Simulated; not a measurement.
# The substitutional impurity Sb_Al in AlN (F-43m) at charge +1, part 2 of 2

One charge state (+1) of a substitutional impurity in AlN (F-43m), run in a cell of 54 host atoms with 1 Al taken out and 1 Sb put in.

Plane-wave PAW DFT, r2SCAN; relaxation and single points of a defect supercell at fixed charge in a uniform background.

So far: Starting point; Geometry, r2SCAN.

## 3. Levels and charges at this geometry

Level of this step: plane-wave PAW DFT, r2SCAN; single point of a charged defect supercell on the structure relaxed with r2SCAN; PAW set soft_1.

The relaxed structure is kept and the sampling changed to a 2×2×2 shifted mesh. This run also reports how far each state near the gap is spread, and the spin density at the nuclei.

The sampling is now a 2×2×2 shifted mesh.

qp1_M1.point/input.yaml reads:

```yaml
crystal:
  checkpoint: "../qp1_M1.relax.run"
  host: checkpoint
total_charge: 1
basis:
  ecutwfc: 500
  xc_grid: 2
hamiltonian:
  xc: r2scan
  pseudopotentials: { kind: paw, paw: { folder: soft_1 } }
kpoints:
  mp_grid: { grid: [2, 2, 2], shift: [0.5, 0.5, 0.5] }
magnetization:
  spin_polarized: true
  initial_magnetization: 1
  spin_locking: { lock_magnetization: hard }
scf:
  occupations: { method: fermi_dirac, width: 0.01 }
  max_iter: 100
output:
  forces: true
  eigenvalues: true
  charged_corrections:
    epsilon: 4.64
    static_epsilon: 8.51
    defect_position: [0.333333, 0.666667, 0.666667]
  eigenstates: { localisation: true }
  populations: true
  efg: {}
checkpoint:
  read: "../qp1_M1.relax.run"
  write: "../qp1_M1.point.run"
  compress: false
  write_wavefunctions: false
  write_every: 100000
```

Run with:

```console
$ dft run input.yaml --threads 4 --pin off --max-ram 7536MiB --backend cpu --events-out ev --progress --plain --runs-dir out
```

Numbers of over 12 decimals in the logs are rounded to 6 here.

Log:

```text
[...]
crystal.checkpoint: the structure is that of <dir>, a `relax` run, at its step 6: its result, under r2scan at a charge of 1 e; 54 atoms read, 0 with a starting moment; crystal.structure_sha256 for this input is
Sb: output.efg is read without spin–orbit coupling, which moves field gradients at and beside such atoms by some per cent and up to a factor of two; PAW files take it under magnetization.noncollinear and magnetization.spin_orbit
[...]
Crystal: 54 atoms, lattice volume = 563.102 Å³
Basis set: ecut = 500 eV, 14331 PW (Γ), exchange–correlation on 144×144×144 points (8 copies of the dense FFT grid, shifted against one another)
Bands: 168, of which v1, the nominal top of the filled ones, is band 114 counted from 1 (113 counted from 0)
Symmetry: 1 space group operations
[...]
k-points: 4 of 8 (time reversal used)
[...]
Stability of the state it starts from, as read at its close in the collinear treatment: not read, because the mixer in use, unlike msr1, does not test its closes by its own steps (another_mixer); its run was given moments
Starting moments: Σ|m| = 1 μB on 54 of 54 sites; this step starts from the density that it was given
[...]
SCF iter  10: F=-31029.434895 eV  HF=-31029.434895 eV  |F-HF|=2.98e-9  |Δ(HF+E_count)|=   8.68e-9  Δρ=9.88e-7 (↑9.88e-7 ↓9.66e-7)  dr2=1.44e-8  dr2_τ=1.67e-10  dr2_m=2.43e-10  M=1.000 μB ∫|m|=1.192 μB  ethr=2.10e-11  ⟨swp⟩=3.1  Hψ=3030  notcnv=0
SCF 1 converged in 10 iterations: F = -31029.434895 eV  dr2 = 1.44e-8
[...]
this state was not tested for a lower state beside it, because the mixer in use, unlike msr1, does not test its closes by its own steps (another_mixer; see scf.mixing.algorithm and scf.lower_state_search)
SCF converged after 10 iterations
Magnetization: 1.0000 μB (114.0000 up, 113.0000 down)
Absolute magnetization: 1.1938 μB (∫|ρ↑−ρ↓|, with the PAW one-centre terms)
[...]
Per-site moments (μB) at R_I (Å): [(0.000355622, 0.777982), (0.000343371, 0.777491), (0.000347523, 0.777908), [... 51 left out ...]
Free energy (F): -31029.434895 eV
[...]
Internal energy: -31029.434895 eV  (E = F + TS)
E sigma→0 (E₀):  -31029.434895 eV
Fermi energy:    10.512094 (↑ 10.678345, ↓ 9.017926) eV
[...]
--- Forces (eV/Å), atoms counted from 1 ---
  atom   1  Al     0.02970685     0.02855338     0.05152283
  atom   2  N     -0.03389221    -0.03744060    -0.03246867
  [... 2 atoms left out ...]
  atom   5  Al     0.00664965     0.07347186     0.11566552
  [... 12 atoms left out ...]
  atom  18  N     -0.05824819    -0.03450525    -0.07878265
  [... 2 atoms left out ...]
  atom  21  Al     0.11466615     0.06952879     0.00589272
  [... 3 atoms left out ...]
  atom  25  Al     0.05331190     0.03917379     0.06182241
  [... 3 atoms left out ...]
  atom  29  Al     0.02845429     0.03007316     0.02509670
  atom  30  N     -0.07008163     0.08740102    -0.06997697
  [... 3 atoms left out ...]
  atom  34  N     -0.05307872    -0.02060507    -0.06305930
  atom  35  Sb     0.13449347    -0.16328259     0.14309761
  atom  36  N     -0.09634207     0.01184599    -0.09027607
  [... 10 atoms left out ...]
  atom  47  Al     0.05693333     0.04120392     0.05185774
  [... 7 atoms left out ...]
  max |Σ_I F_I| component: 3.09e-2 eV/Å
--- PAW observables at the nuclei: V_zz in 10²¹ V/m², potentials from the cell's mean, atoms counted from 1 ---
  [... 8 lines on atoms farther from the defect left out ...]
  atom   5  Al V_zz =    +1.144074   η = 0.3401   by run symmetry: allowed
            electrostatic potential = -1231.236690 V   contact ρ = 10108.085863 e/Å³   contact ρ_s (e/Å³): all electrons -0.072337, valence -0.067829
  [... 24 lines on atoms farther from the defect left out ...]
  atom  18  N  V_zz =    +3.565406   η = 0.0550   by run symmetry: allowed
[...]
atom  21  Al V_zz =    +1.142505   η = 0.3435   by run symmetry: allowed
[...]
atom  25  Al V_zz =    +1.422689   η = 0.1894   by run symmetry: allowed
[...]
atom  29  Al V_zz =    +1.535268   η = 0.0726   by run symmetry: allowed
[...]
atom  30  N  V_zz =    +4.808831   η = 0.0044   by run symmetry: allowed
[...]
atom  34  N  V_zz =    +3.565909   η = 0.0544   by run symmetry: allowed
[...]
atom  35  Sb V_zz =    -6.997873   η = 0.0287   by run symmetry: allowed
[...]
atom  36  N  V_zz =    +3.616165   η = 0.0562   by run symmetry: allowed
[...]
atom  47  Al V_zz =    +1.417046   η = 0.1833   by run symmetry: allowed
[...]
--- Charged-cell corrections in eV (Makov–Payne, q = +1.000 e, ε = 4.640 of the electrons, 8.510 with the ions) ---
[...]
E_corr1          = +0.542727  (monopole, q²α_M/2εL)
  F Makov-Payne    = n/a  (the rows are of the electrons' constant alone; dft place-levels tells what screens the charge)
[...]
--- Band table (eV; the first three rows and the last of 8) ---
[...]
[... further k-points left out ...]
--- Löwdin populations: 54 sites ---
  site symbol       q [e]    m [muB]
     0     Al      1.8793     0.0026
     1      N      6.0400     0.0006
  [... 2 atoms left out ...]
     4     Al      1.9087     0.0168
  [... 12 atoms left out ...]
    17      N      5.9939     0.1812
  [... 2 atoms left out ...]
    20     Al      1.9090     0.0170
  [... 3 atoms left out ...]
    24     Al      1.8854     0.0013
  [... 3 atoms left out ...]
    28     Al      1.8856     0.0012
    29      N      5.9753    -0.0170
  [... 3 atoms left out ...]
    33      N      5.9937     0.1829
    34     Sb     13.3155     0.2294
    35      N      5.9918     0.1888
  [... 10 atoms left out ...]
    46     Al      1.8855     0.0013
  [... 7 atoms left out ...]
  spilling = 0.007787 (of n_electrons = 227.000000)
```

Run time: 1.9 min. Hardware: 4 threads of Arm Neoverse V1, shared host; peak memory 3.1 GiB; 7.3 min of CPU time.

Under r2SCAN at a 2×2×2 shifted mesh the largest force component on this structure is 0.16 eV/Å, so it isn't at rest in these settings.

From eigenstates.tsv, first k-point; energies on the run's zero. The participation number counts the atoms that a state is spread over, of 54; bands count from 0.

| spin | band | energy (eV) | occupation | participation | largest share on | share |
| --- | --- | --- | --- | --- | --- | --- |
| down | 107 | 6.729 | 1.00 | 29.1 | N24 | 0.06 |
| down | 108 | 6.739 | 1.00 | 30.0 | N10 | 0.07 |
| down | 109 | 6.815 | 1.00 | 33.3 | N38 | 0.05 |
| down | 110 | 6.818 | 1.00 | 33.2 | N38 | 0.05 |
| down | 111 | 7.042 | 1.00 | 29.7 | N44 | 0.06 |
| down | 112 | 7.060 | 1.00 | 29.5 | N40 | 0.06 |
| down | 113 | 10.975 | 0.00 | 8.1 | Sb35 | 0.23 |
| down | 114 | 11.815 | 0.00 | 20.8 | Sb35 | 0.16 |
| down | 115 | 12.043 | 0.00 | 37.4 | Sb35 | 0.09 |
| down | 116 | 12.097 | 0.00 | 40.0 | Sb35 | 0.08 |
| down | 117 | 12.584 | 0.00 | 47.1 | Sb35 | 0.05 |
| up | 108 | 6.722 | 1.00 | 29.3 | N54 | 0.05 |
| up | 109 | 6.800 | 1.00 | 31.8 | N38 | 0.06 |
| up | 110 | 6.802 | 1.00 | 32.0 | N38 | 0.06 |
| up | 111 | 7.029 | 1.00 | 28.1 | N44 | 0.06 |
| up | 112 | 7.047 | 1.00 | 27.8 | N40 | 0.07 |
| up | 113 | 9.864 | 1.00 | 7.4 | Sb35 | 0.25 |
| up | 114 | 11.548 | 0.00 | 13.4 | Sb35 | 0.20 |
| up | 115 | 11.975 | 0.00 | 31.7 | Sb35 | 0.11 |
| up | 116 | 12.042 | 0.00 | 34.8 | Sb35 | 0.10 |
| up | 117 | 12.509 | 0.00 | 46.5 | Al51 | 0.04 |
| up | 118 | 12.639 | 0.00 | 45.8 | Sb35 | 0.06 |

Under r2SCAN at the first k-point of a 2×2×2 shifted mesh, the highest filled state is spin up, spread over 7 of 54 atoms, and the lowest empty one, 1.11 eV above it, is spin down, spread over 8 of 54 atoms.

Löwdin populations of the atoms near the centre, and their excess over far atoms of the same element, which can also hold differences between inequivalent host sites (the log counts sites from 0):

| atom | distance from the centre (Å) | electrons | excess |
| --- | --- | --- | --- |
| Sb35 | 0.19 | 13.316 | - |
| N30 | 1.86 | 5.975 | -0.068 |
| N18 | 2.09 | 5.994 | -0.050 |
| N34 | 2.10 | 5.994 | -0.050 |
| N36 | 2.11 | 5.992 | -0.052 |
| Al25 | 3.11 | 1.885 | 0.009 |
| Al47 | 3.11 | 1.885 | 0.009 |
| Al29 | 3.11 | 1.886 | 0.009 |

The largest moments in the atoms' spheres: N36 0.15, N34 0.15, N18 0.15, Sb35 0.07, N30 -0.01, N32 0.01 μB.

Contact couplings A = (2/3) μ0 ge μB gN μN ρs / (2S h), for each element's most abundant magnetic isotope:

| atom | isotope | distance from the centre (Å) | contact spin density (e/Å³) | A (MHz) |
| --- | --- | --- | --- | --- |
| Sb35 | 121Sb | 0.19 | 34.9 | 5567.6 |
| N34 | 14N | 2.10 | 1.16 | 55.6 |
| N18 | 14N | 2.09 | 1.16 | 55.4 |
| N36 | 14N | 2.11 | 1.16 | 55.3 |
| Al23 | 27Al | 3.13 | -0.0740 | -12.8 |
| Al21 | 27Al | 3.13 | -0.0729 | -12.6 |
| Al5 | 27Al | 3.13 | -0.0723 | -12.5 |
| N4 | 14N | 3.60 | 0.120 | 5.7 |
| N22 | 14N | 3.61 | 0.119 | 5.7 |
| N6 | 14N | 3.61 | 0.118 | 5.7 |

From the caveats of place-levels on the r2SCAN run of this state at a 2×2×2 shifted mesh, each cut to its opening words:

- charge +1 (1 μB): it parts from the run at its places by a charge that spreads by about 1.6 Å along one vector (1.3 Å or more is wide), by the spins about the atoms, where the [...]
- charge +1 (1 μB): flagged: stability check not made

## 4. Results

```
charge                                                                 : +1
total moment                                                           : 1.00 μB, locked in the input
energy gained in the first finished relaxation of this state as set up : 3.12 eV, from the randomly displaced start
largest displacement from the ideal sites                              : 0.23 Å
neighbours of Sb35                                                     : N 2.05, N 2.05, N 2.05, N 2.06, Al 2.97, Al 2.98, Al 2.98 Å
correction by place-levels, image charge and alignment (r2SCAN)        : 0.72 eV
move of Sb35 off its site                                              : 0.19 Å
highest filled state at the first k-point                              : spin up, spread over 7 of 54 atoms
lowest empty state at the first k-point                                : 1.11 eV above it, spin down, spread over 8 of 54 atoms
```

In words: At charge +1 the cell relaxes by 3.12 eV from its start (a figure that depends in part on that start) in its first finished relaxation; after the last one (r2SCAN) atoms stand up to 0.23 Å from the ideal sites; at the first k-point the highest filled state is spread over 7 of 54 atoms and the lowest empty one lies 1.11 eV above it. place-levels (r2SCAN) holds charge +1 at 1 μB, and puts (+2/+1) at 2.65 eV and (+1/0) at 3.02 eV above the valence top, with a gap of 3.92 eV. The energy fell by 3.120 eV from the randomly displaced start; against the sites as typed, N36 ends farthest off, by 0.23 Å, once the mean shift is taken out. Against a neutral run at the same places, place-levels reads the difference in charge as wide (1.64 Å where it is widest against the cell, wide from 1.31 Å); the carrier so read can be that of either run. Limits: r2SCAN makes the gap too small and tends to spread out bound carriers; spin–orbit coupling, which can matter with heavy atoms, is left out; force components of up to 0.16 eV/Å remain in a run at the final settings.

[Logs are printed without paths, hosts, clocks, repeated set-up lines and the standing remarks that a program may print on its own settings, such as how far it seeks lower states.]

[Hosts, paths, dates, database ids (printed as entryN), source tags and the programs' standing remarks are cut or masked in the printed files.]

[A defect's name tells the site on which it was built; relaxed atoms can leave that site.]

[For some hosts the program warned that the k-mesh of the response run may be too coarse for force constants and the static dielectric constant; such warnings are not shown here.]
